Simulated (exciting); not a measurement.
Consider ScCuO2, space group P6_3/mmc.

```xyz
8
Lattice="3.2146 0.0000 0.0000 -1.6073 2.7839 0.0000 0.0000 0.0000 11.3857" Properties=species:S:1:pos:R:3 pbc="T T T"
Cu    1.6073    0.9280    8.5393
Cu    0.0000    1.8560    2.8464
Sc    0.0000    0.0000    0.0000
Sc    0.0000    0.0000    5.6928
O     1.6073    0.9280   10.3692
O     0.0000    1.8560    4.6763
O     1.6073    0.9280    6.7094
O     0.0000    1.8560    1.0165
```

Absorber: atom 5, with 1 Cu at 1.83 Å and 3 Sc at 2.12 Å (distorted tetrahedral, site symmetry 3m). Method: exciting, all-electron LAPW+lo, LDA, exchange and screened direct term (singlet BSE), 5×5×1 shifted k points, 45 conduction bands, |G+q| up to 3 bohr⁻¹, full RPA screening with nempty = 75, Lorentzian half width 0.45 eV.

Question: Predict the O K near-edge structure at this level.

Bound core exciton? Yes on this mesh: the first bright state (over 5 % of the brightest) lies at -0.63 eV from the Kohn–Sham onset and at -0.90 eV from the lowest bare transition of its own mesh. Maxima (height): -0.4 eV (1.00), 2.4 eV (0.70), 7.2 eV (0.37), 10.4 eV (0.29), 11.5 eV (0.26) and 15.2 eV (0.26).

Energy from the Kohn–Sham onset, core level to the lowest empty state found on the meshes used; Im ε in relative units:

| E (eV) | Im ε |
| --- | --- |
| -4.5 | 0.02 |
| -4.0 | 0.03 |
| -3.5 | 0.04 |
| -3.0 | 0.05 |
| -2.5 | 0.07 |
| -2.0 | 0.11 |
| -1.5 | 0.20 |
| -1.0 | 0.50 |
| -0.5 | 0.98 |
| 0.0 | 0.78 |
| 0.5 | 0.57 |
| 1.0 | 0.38 |
| 1.5 | 0.34 |
| 2.0 | 0.46 |
| 2.5 | 0.69 |
| 3.0 | 0.44 |
| 3.5 | 0.34 |
| 4.0 | 0.28 |
| 4.5 | 0.26 |
| 5.0 | 0.26 |
| 5.5 | 0.27 |
| 6.0 | 0.27 |
| 6.5 | 0.35 |
| 7.0 | 0.37 |
| 7.5 | 0.36 |
| 8.0 | 0.35 |
| 8.5 | 0.34 |
| 9.0 | 0.28 |
| 9.5 | 0.22 |
| 10.0 | 0.23 |
| 10.5 | 0.28 |
| 11.0 | 0.23 |
| 11.5 | 0.25 |
| 12.0 | 0.22 |
| 12.5 | 0.19 |
| 13.0 | 0.17 |
| 13.5 | 0.13 |
| 14.0 | 0.11 |
| 14.5 | 0.17 |
| 15.0 | 0.25 |
| 15.5 | 0.23 |
| 16.0 | 0.20 |
| 16.5 | 0.19 |
| 17.0 | 0.18 |
| 17.5 | 0.14 |
| 18.0 | 0.12 |
| 18.5 | 0.11 |
| 19.0 | 0.10 |
| 19.5 | 0.09 |
| 20.0 | 0.08 |

A mesh of 25 points doesn't converge binding energies, and fine structure above the first lines is partly noise of the mesh. The kernel cutoff is low for a compact core orbital, so the effect of exchange is a lower bound. The zero comes from the unshifted 6×6×1 ground-state mesh; it is exact only where the band minimum lies on that mesh. The Kohn–Sham onset, 504 eV, is no photon energy: the scale needs a rigid shift. Bands and screening come from semilocal DFT, whose small gap overscreens. Vibrations and energy-dependent lifetimes are left out. The structure is a published determination, not relaxed.

Wall times in the study that this comes from, which may hold more runs than are used here (exciting, LDA, LAPW, ScCuO2, 8 atoms), all on 2 MPI ranks of Arm Neoverse V1, shared host:

| run | k-mesh | empty bands | runs | wall time |
| --- | --- | --- | --- | --- |
| SCF | 6×6×1 | – | 2 | 4.3 min each |
| core-level BSE | 5×5×1 | 45 | 1 | 26 min |

Each time is that of one step. Some steps read the files of earlier runs, which need not all be listed here.

[Banner, clock and machine lines of the logs are left out without a mark of their own.]

[Logs are printed without paths, hosts, clocks, repeated set-up lines and the standing remarks that a program may print on its own settings, such as how far it seeks lower states.]

[Hosts, paths, dates, database ids (printed as entryN), source tags and the programs' standing remarks are cut or masked in the printed files.]
